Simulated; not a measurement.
# SiC (P6_3mc): Si_i (6-fold void), q = 0, part 2 of 2

How does the lattice of SiC (P6_3mc) respond to Si_i (6-fold void) at charge 0, and which states lie at the filling edge? The model is a cell of 108 host atoms with 1 Si put in.

Plane-wave PAW DFT, r2SCAN; relaxation and single points of a defect supercell.

So far: Starting point; Relaxing the atoms, r2SCAN.

## Step 3: Levels and charges at this geometry

Level of this step: plane-wave PAW DFT, r2SCAN; single point of a neutral defect supercell on the structure relaxed with r2SCAN; PAW set soft_1.

The relaxed structure is kept and the sampling changed to a 2×2×2 shifted mesh. This run also reports how far each state near the gap is spread, and the spin density at the nuclei.

The sampling is now a 2×2×2 shifted mesh.

File q0_M2.point/input.yaml:

```yaml
crystal:
  checkpoint: "../q0_M2.relax.run"
  host: checkpoint
basis:
  ecutwfc: 500
  xc_grid: 2
hamiltonian:
  xc: r2scan
  pseudopotentials: { kind: paw, paw: { folder: soft_1 } }
kpoints:
  mp_grid: { grid: [2, 2, 2], shift: [0.5, 0.5, 0.5] }
magnetization:
  spin_polarized: true
  initial_magnetization: 2
  spin_locking: { lock_magnetization: hard }
scf:
  occupations: { method: fermi_dirac, width: 0.01 }
  max_iter: 80
output:
  forces: true
  eigenvalues: true
  charged_corrections:
    epsilon: [7.09, 7.09, 7.35]
    static_epsilon: [10.43, 10.43, 10.95]
    defect_position: [0.111111, 0.222222, 0.437048]
  eigenstates: { localisation: true }
  populations: true
  efg: {}
  band_densities: [{ bands: [v1, v1] }, { bands: [c1, c1] }]
  write_density: true
  write_potential: true
  volumetric_format: npy
checkpoint:
  read: "../q0_M2.relax.run"
  write: "../q0_M2.point.run"
  compress: false
  write_wavefunctions: false
  write_every: 100000
```

Started as:

```bash
$ dft run input.yaml --threads 4 --pin off --max-ram 15073MiB --backend cpu --events-out ev --progress --plain --runs-dir out
```

Numbers of over 12 decimals in the logs are rounded to 6 here.

What it wrote:

```text
[...]
crystal.checkpoint: the structure is that of <dir>, a `relax` run, at its step 7: its result, under r2scan at a charge of 0 e; 109 atoms read, 0 with a starting moment; crystal.structure_sha256 for this input is
[...]
Crystal: 109 atoms, lattice volume = 1116.095 Å³
Basis set: ecut = 500 eV, 28399 PW (Γ), exchange–correlation on 144×144×240 points (8 copies of the dense FFT grid, shifted against one another)
Bands: 328, of which v1, the nominal top of the filled ones, is band 218 counted from 1 (217 counted from 0)
Symmetry: 1 space group operations
[...]
k-points: 4 of 8 (time reversal used)
[...]
Stability of the state it starts from, as read at its close in the collinear treatment: not read, because the mixer in use, unlike msr1, does not test its closes by its own steps (another_mixer); its run was given moments
Starting moments: Σ|m| = 2 μB on 109 of 109 sites; this step starts from the density that it was given
[...]
SCF iter  12: F=-48760.575251 eV  HF=-48760.575251 eV  |F-HF|=5.09e-11  |Δ(HF+E_count)|=  9.39e-10  Δρ=4.52e-7 (↑4.29e-7 ↓4.52e-7)  dr2=7.56e-9  dr2_τ=2.49e-11  dr2_m=1.47e-10  M=2.000 μB ∫|m|=2.072 μB  ethr=5.35e-12  ⟨swp⟩=7.0  Hψ=12655  notcnv=0
SCF 1 converged in 12 iterations: F = -48760.575251 eV  dr2 = 7.56e-9
[...]
this state was not tested for a lower state beside it, because the mixer in use, unlike msr1, does not test its closes by its own steps (another_mixer; see scf.mixing.algorithm and scf.lower_state_search)
SCF converged after 12 iterations
Magnetization: 2.0000 μB (219.0000 up, 217.0000 down)
Absolute magnetization: 2.0773 μB (∫|ρ↑−ρ↓|, with the PAW one-centre terms)
[...]
Per-site moments (μB) at R_I (Å): [(0.00160955, 0.774352), (0.011536, 0.747506), (0.00352799, 0.773898), [... 106 left out ...]
Free energy (F): -48760.575251 eV
[...]
Internal energy: -48760.573946 eV  (E = F + TS)
E sigma→0 (E₀):  -48760.574598 eV
Entropy (-TS):   -0.001305 eV (-0.012 meV/atom)
Fermi energy:    12.151472 (↑ 12.376311, ↓ 11.354377) eV
[...]
--- Forces (eV/Å), atoms counted from 1 ---
  atom   1  Si     0.06977029    -0.03603820    -0.09164711
  atom   2  Si    -0.18602525     0.09607983     0.07931281
  [... 2 atoms left out ...]
  atom   5  Si     0.03207069    -0.06287686     0.15597865
  [... 2 atoms left out ...]
  atom   8  C     -0.00720030     0.07327197     0.01064569
  [... 2 atoms left out ...]
  atom  11  C     -0.03158177     0.03017142    -0.11929718
  [... 5 atoms left out ...]
  atom  17  Si    -0.00187523    -0.01298351     0.26391947
  [... 2 atoms left out ...]
  atom  20  C      0.23618885    -0.16786349    -0.15345451
  [... 2 atoms left out ...]
  atom  23  C      0.00356935    -0.00492847    -0.25260749
  [... 29 atoms left out ...]
  atom  53  Si     0.06681048     0.00822470     0.17002146
  [... 2 atoms left out ...]
  atom  56  C     -0.05368779    -0.02887396    -0.01237066
  [... 26 atoms left out ...]
  atom  83  C      0.00169243     0.03347513    -0.24402137
  [... 25 atoms left out ...]
  atom 109  Si     0.05738985    -0.04108243     0.07675207
  max |Σ_I F_I| component: 1.97e-2 eV/Å
--- PAW observables at the nuclei: V_zz in 10²¹ V/m², potentials from the cell's mean, atoms counted from 1 ---
  [... 8 lines on atoms farther from the defect left out ...]
  atom   5  Si V_zz =    +4.549822   η = 0.3112   by run symmetry: allowed
            electrostatic potential = -1361.250315 V   contact ρ = 12850.988792 e/Å³   contact ρ_s (e/Å³): all electrons +0.012303, valence +0.011743
  [... 4 lines on atoms farther from the defect left out ...]
  atom   8  C  V_zz =    -0.533955   η = 0.0854   by run symmetry: allowed
[...]
atom  11  C  V_zz =    +0.327162   η = 0.8245   by run symmetry: allowed
[...]
atom  17  Si V_zz =    +4.417459   η = 0.4017   by run symmetry: allowed
[...]
atom  20  C  V_zz =    -0.597081   η = 0.1590   by run symmetry: allowed
[...]
atom  23  C  V_zz =    +0.366879   η = 0.4439   by run symmetry: allowed
[...]
atom  53  Si V_zz =    +4.534867   η = 0.3228   by run symmetry: allowed
[...]
atom  56  C  V_zz =    -0.531114   η = 0.0739   by run symmetry: allowed
[...]
atom  83  C  V_zz =    +0.369969   η = 0.4672   by run symmetry: allowed
[...]
atom 109  Si V_zz =    -6.986432   η = 0.0083   by run symmetry: allowed
[...]
--- Band table (eV; the first three rows and the last of 8) ---
[...]
[... further k-points left out ...]
--- Löwdin populations: 109 sites ---
  site symbol       q [e]    m [muB]
     0     Si      2.9324     0.0064
     1     Si      2.9362     0.0545
  [... 2 atoms left out ...]
     4     Si      2.9693     0.0140
  [... 2 atoms left out ...]
     7      C      4.9183     0.0222
  [... 2 atoms left out ...]
    10      C      4.9657     0.0158
  [... 5 atoms left out ...]
    16     Si      2.9726     0.0179
  [... 2 atoms left out ...]
    19      C      4.9197     0.0314
  [... 2 atoms left out ...]
    22      C      4.9600     0.0059
  [... 29 atoms left out ...]
    52     Si      2.9694     0.0138
  [... 2 atoms left out ...]
    55      C      4.9186     0.0221
  [... 26 atoms left out ...]
    82      C      4.9599     0.0058
  [... 25 atoms left out ...]
   108     Si      3.2903     0.0624
  spilling = 0.011344 (of n_electrons = 436.000000)
--- Band densities, each state counted as filled ---
  window                                       electrons  max residual (eV)  cut levels
  bands: [v1, v1]                    1.000000 + 1.000000             3.8e-4           0
  bands: [c1, c1]                    1.000000 + 1.000000             3.2e-4           0
```

It took 8.9 min on 4 threads of Arm Neoverse V2, shared host; peak memory 9.2 GiB; 34 min of CPU time.

Under r2SCAN at a 2×2×2 shifted mesh the largest force component on this structure is 0.26 eV/Å, so it isn't at rest in these settings.

From eigenstates.tsv, first k-point; energies on the run's zero. The participation number counts the atoms that a state is spread over, of 109; bands count from 0.

```
spin  band  energy (eV)  occupation  participation  largest share on  share
down   211        8.867        1.00           62.2              C107   0.03
down   212        9.052        1.00           70.8               C79   0.03
down   213        9.093        1.00           66.9               C33   0.03
down   214        9.187        1.00           64.0               C67   0.03
down   215        9.310        1.00           67.6               C69   0.02
down   216       10.749        1.00           13.2             Si109   0.23
down   217       12.194        0.00           65.1               Si2   0.04
down   218       12.298        0.00           61.2              Si14   0.03
down   219       12.597        0.00           68.7               Si5   0.03
down   220       12.757        0.00           89.2              Si17   0.02
down   221       12.999        0.00           93.0              Si14   0.03
  up   213        9.079        1.00           66.6               C33   0.03
  up   214        9.174        1.00           63.7               C67   0.03
  up   215        9.300        1.00           66.9               C69   0.02
  up   216       10.707        1.00           13.4             Si109   0.23
  up   217       12.024        1.00           58.1               Si2   0.04
  up   218       12.124        1.00           57.4              Si74   0.04
  up   219       12.538        0.00           64.9              Si53   0.03
  up   220       12.649        0.00           88.7             Si109   0.02
  up   221       12.895        0.00           90.1              Si14   0.03
  up   222       13.247        0.00           61.9             Si109   0.06
  up   223       13.340        0.00           87.6             Si109   0.04
```

Under r2SCAN at the first k-point of a 2×2×2 shifted mesh, the highest filled state is spin up, spread over 57 of 109 atoms, and the lowest empty one, 0.07 eV above it, is spin down, spread over 65 of 109 atoms.

Valence electrons by atom (Löwdin), nearest atoms first, with the excess over far atoms of the same element, which can also hold differences between inequivalent host sites (the log counts sites from 0):

| atom | distance from the centre (Å) | electrons | excess |
| --- | --- | --- | --- |
| Si109 | 0.43 | 3.290 | 0.347 |
| C8 | 2.02 | 4.918 | -0.064 |
| C56 | 2.02 | 4.919 | -0.064 |
| C20 | 2.05 | 4.920 | -0.063 |
| Si53 | 2.07 | 2.969 | 0.027 |
| Si5 | 2.07 | 2.969 | 0.026 |
| Si17 | 2.08 | 2.973 | 0.030 |
| C11 | 2.45 | 4.966 | -0.017 |

The atoms' spheres hold 0.41 of the 2 μB, none over 0.02 μB.

Contact couplings A = (2/3) μ0 ge μB gN μN ρs / (2S h), for each element's most abundant magnetic isotope:

```csv
atom,isotope,distance from the centre (Å),contact spin density (e/Å³),A (MHz)
C20,13C,2.05,0.378,31.4
Si109,29Si,0.43,0.439,-28.9
C56,13C,2.02,0.309,25.8
C8,13C,2.02,0.309,25.7
Si14,29Si,2.61,0.333,-22.0
Si74,29Si,2.61,0.332,-21.8
C10,13C,3.94,0.251,20.9
Si86,29Si,3.96,0.272,-17.9
C22,13C,3.95,0.214,17.8
C82,13C,3.95,0.213,17.7
```

Spin density in the ac plane at fractional y = 0.222, through the centre, with atoms of Si and C within 0.45 Å of it.

Values in units of 1e-2 e/Å³, 13 rows by 16 columns, each cell a mean:
```
0.1 0.0 0.0 0.1 0.2 0.1 0.0 0.0 0.1 0.2 0.2 0.1 0.0 0.0 0.1 0.2
0.0 0.0 0.0 0.0 0.0 0.0 0.1 0.1 0.1 0.0 0.0 0.1 0.1 0.1 0.0 0.0
0.1 0.0 0.1 0.1 0.1 0.1 0.0 0.1 0.1 0.1 0.1 0.1 0.0 0.1 0.1 0.1
0.0 0.0 0.0 0.0 0.0 0.0 0.0 0.1 0.0 0.0 0.0 0.0 0.1 0.1 0.0 0.0
0.2 0.1 0.0 0.0 0.2 0.2 0.1 0.0 0.0 0.2 0.2 0.2 0.1 0.0 0.1 0.3
0.2 0.0 0.0 0.0 0.0 0.0 0.1 0.0 0.0 0.0 0.0 0.0 0.0 0.0 0.0 0.2
0.1 0.0 0.0 0.1 0.1 0.0 0.1 0.1 0.1 0.1 0.0 0.1 0.2 0.2 0.1 0.1
0.5 0.4 0.5 0.6 0.4 0.1 0.0 0.1 0.1 0.2 0.2 0.1 0.1 0.1 0.2 0.4
0.7 2.5 2.7 0.9 0.1 0.6 0.8 0.7 0.4 0.2 0.1 0.4 0.7 0.9 0.7 0.1
0.6 1.4 1.4 0.5 0.0 0.5 1.1 1.1 0.5 0.1 0.1 0.7 1.2 1.1 0.4 0.0
0.4 0.5 0.4 0.3 0.3 0.3 0.4 0.3 0.2 0.2 0.2 0.3 0.4 0.3 0.3 0.3
0.3 0.2 0.2 0.2 0.3 0.3 0.2 0.1 0.2 0.2 0.2 0.2 0.1 0.2 0.3 0.4
0.1 0.1 0.1 0.1 0.1 0.1 0.1 0.1 0.1 0.1 0.1 0.1 0.1 0.1 0.1 0.1
```
Columns run along a (9.2 Å), rows up along c (15.1 Å). Atoms in or near the plane, at fractional coordinates: Si at (0.11, 0.83), Si at (0.11, 0.16), C at (0.11, 0.71), C at (0.11, 0.04), Si at (0.45, 0.83), Si at (0.45, 0.16), C at (0.45, 0.71), C at (0.45, 0.04), Si at (0.78, 0.83), Si at (0.78, 0.16), C at (0.78, 0.71), C at (0.78, 0.04), Si at (0.11, 0.41).

Valence density in the ac plane at fractional y = 0.222, through the centre, with atoms of Si and C within 0.45 Å of it. It is the smooth field of the valence electrons, not physical close to the nuclei.

Ten even steps from '0' (0.0 e/Å³) to '9' (1.6 e/Å³), each cell a mean:
```
11111111111111111111111111
00000011100000011100000111
21111222221111222221111222
22101222221002222221012222
11111110111111110111111100
13553100013553100024642000
26998311137996211259995211
35786321236875311247874211
11111111111111111111111111
00000011100000011100000111
10000134310000133210001243
21001134310001244210001343
22222211100000111100000111
22112211000000011000000011
32101333210000133210000233
22111234310001244210001233
10000111110000111100000111
00000011100000011100000111
21111222211111222211111222
22101222221012222221012222
11111111111111111111111111
13553100013553100024642000
26997311137996211248984211
35887421237886311257874211
```
Columns run along a (9.2 Å), rows up along c (15.1 Å). Atoms in or near the plane, at fractional coordinates: Si at (0.11, 0.83), Si at (0.11, 0.16), C at (0.11, 0.71), C at (0.11, 0.04), Si at (0.45, 0.83), Si at (0.45, 0.16), C at (0.45, 0.71), C at (0.45, 0.04), Si at (0.78, 0.83), Si at (0.78, 0.16), C at (0.78, 0.71), C at (0.78, 0.04), Si at (0.11, 0.41).

Electrostatic potential energy in the ac plane at fractional y = 0.222, through the centre, with atoms of Si and C within 0.45 Å of it. With pseudopotentials it is smooth inside the atoms' cores, unlike the true potential.

Values in eV, 13 rows by 16 columns, each cell a mean:
```
 10  11  11   9   6   8  11  11  10   7   7  10  11  11   8   6
  3 -10  -9   4   9   7  -7 -10  -1   9   9  -2 -10  -7   8   9
  1 -12 -12   2  11   7 -11 -11  -5  10  10  -6 -11 -11   8  11
  6 -20 -17   7   8   8 -11 -22   0   9   9  -2 -22  -9   9   8
  8   5   5   7   2   6   7   3   8   3   4   8   3   7   5   3
 11  13  13  10   8  10  12  13  12   9   9  12  13  12   9   8
  7   8   8   6   2   6  11  12   9   2   3   9  12  10   5   1
 -7 -17 -19  -2   8  10  12  13  12   9  10  12  13  12  10   8
  5  -2  -1   5   3   5  10  11   8   1   2   9  11   9   4   4
 10   9   9  10   9   9   9   9  10   9  10  10   9   9   9   9
 -3 -15 -16   0   9   5 -15 -13  -9   8   8 -11 -13 -14   6   9
  5 -10  -9   7  12   9  -5 -12   1  11  10   0 -12  -4  10  11
  4 -21 -19   5   4   6 -13 -24  -1   5   5  -4 -24 -11   6   4
```
Columns run along a (9.2 Å; values clipped at the 3rd and 97th percentile), rows up along c (15.1 Å). Atoms in or near the plane, at fractional coordinates: Si at (0.11, 0.83), Si at (0.11, 0.16), C at (0.11, 0.71), C at (0.11, 0.04), Si at (0.45, 0.83), Si at (0.45, 0.16), C at (0.45, 0.71), C at (0.45, 0.04), Si at (0.78, 0.83), Si at (0.78, 0.16), C at (0.78, 0.71), C at (0.78, 0.04), Si at (0.11, 0.41).

From the caveats of place-levels on the r2SCAN run of this state at a 2×2×2 shifted mesh, each cut to its opening words:

- charge 0 (2 μB): its alignment with the host at atomic sites is doubtful: the mean over the far sites moves by -0.1489 eV from their farther parts to their nearer, more than [...]
- charge 0 (2 μB): its sublattices stand up to 0.0484 Å off the host's, which by the two runs' forces adds about +0.05 eV to its energy against the host's, and moves the band [...]
- charge 0 (2 μB): its moments are held at its close (magnetization.spin_locking), by a field of 0.212 eV a Bohr magneton, and its energy and levels are of the state that this [...]
- charge 0 (2 μB): flagged: stability check not made

## Step 4: Summary of results

| Property | Result |
| --- | --- |
| charge | 0 |
| total moment | 2.00 μB, locked in the input |
| energy over the lowest state of this charge, uncorrected | 0.16 eV |
| energy gained in the first finished relaxation of this state as set up | 7.10 eV, from the start as set up |
| largest displacement from the places given at the start | 0.43 Å |
| neighbours of Si109 | C 1.86, C 1.86, C 1.86, Si 2.32, Si 2.33, Si 2.33, Si 2.34, Si 2.34, Si 2.34 Å |
| highest filled state at the first k-point | spin up, spread over 57 of 109 atoms |
| lowest empty state at the first k-point | 0.07 eV above it, spin down, spread over 65 of 109 atoms |

**Reading.** At charge 0 the cell relaxes by 7.10 eV from its start (a figure that depends in part on that start) in its first finished relaxation; after the last one (r2SCAN) atoms stand up to 0.43 Å from the places given at the start; at the first k-point the highest filled state is spread over 57 of 109 atoms and the lowest empty one lies 0.07 eV above it. place-levels (r2SCAN) holds charge 0 at 0 μB (lowest) and 2 μB (0.16 eV over the lowest), and puts (+1/0) at 2.32 eV above the valence top, with a gap of 2.37 eV. Another run of this charge, with another spin or start, lies 0.16 eV lower under r2SCAN at a 2×2×2 shifted mesh, a margin that sampling or further relaxation can turn. The energy fell by 7.101 eV from the randomly displaced start; against the sites as typed, Si109 ends farthest off, by 0.43 Å, once the mean shift is taken out. Under r2SCAN the spin or a carrier reads as spread out; as far as it is, those hyperfine couplings shrink as the cell grows and aren't those of a centre alone. What this leaves open: r2SCAN makes the gap too small and tends to spread out bound carriers; force components of up to 0.26 eV/Å remain in a run at the final settings.

[Logs are printed without paths, hosts, clocks, repeated set-up lines and the standing remarks that a program may print on its own settings, such as how far it seeks lower states.]

[Hosts, paths, dates, database ids (printed as entryN), source tags and the programs' standing remarks are cut or masked in the printed files.]

[A defect's name tells the site on which it was built; relaxed atoms can leave that site.]

[For some hosts the program warned that the k-mesh of the response run may be too coarse for force constants and the static dielectric constant; such warnings are not shown here.]
